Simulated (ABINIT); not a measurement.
Planning a run of ABINIT 10.8.3 on WN2 (P-6m2). The input:

```
acell 3*1.0 Angstrom
rprim 
  2.916411721865 -0.000000000017 0.000000000000
  -1.458205860918 2.525686639039 0.000000000000
  0.000000000000 0.000000000000 3.901108730000
ntypat 2
znucl 74 7
natom 3
typat 1 2 2
xred 
  0.666666666667 0.333333333333 0.500000000000
  0.000000000000 -0.000000000000 0.818249040000
  0.000000000000 -0.000000000000 0.181750960000
pp_dirpath "pseudos"
pseudos "W.upf, N.upf"
ecut 36
ngkpt 9 9 6
nshiftk 1
shiftk 0 0 0
kptopt 1
chksymbreak 0
nband 17
occopt 1
tolvrs 1e-10
nstep 60
prtwf 0
optforces 0
optstress 0
indata_prefix "in"
outdata_prefix "out"
tmpdata_prefix "tmp"
```

```sh
OMP_NUM_THREADS=1 mpirun -n 4 abinit run.abi > log
```

**Question.** How long will it take on 4 MPI ranks of Arm Neoverse V1, shared host, and how much memory?

It took 17 s; on shared hardware allow 8.3 s to 33 s. Peak host memory was 0.28 GiB.

[Paths, hosts, dates, memory and timing lines, banners, echoed tables and standing remarks are left out of the program output.]

[Logs are printed without paths, hosts, clocks, repeated set-up lines and the standing remarks that a program may print on its own settings, such as how far it seeks lower states.]

[Runs of the session that timed out or met a known fault of the program may be left out.]

[Hosts, paths, dates, database ids (printed as entryN), source tags and the programs' standing remarks are cut or masked in the printed files.]

[G0W0 gaps are taken among the corrected bands and points alone; a level outside them can change the order at an edge.]

[Where the unnamed code stands beside ABINIT at settings called matched, ABINIT's density can come from a denser mesh and the files from another edition; pairs whose starting gaps differed by over 0.03 eV were left out, so agreement reads better than it is.]
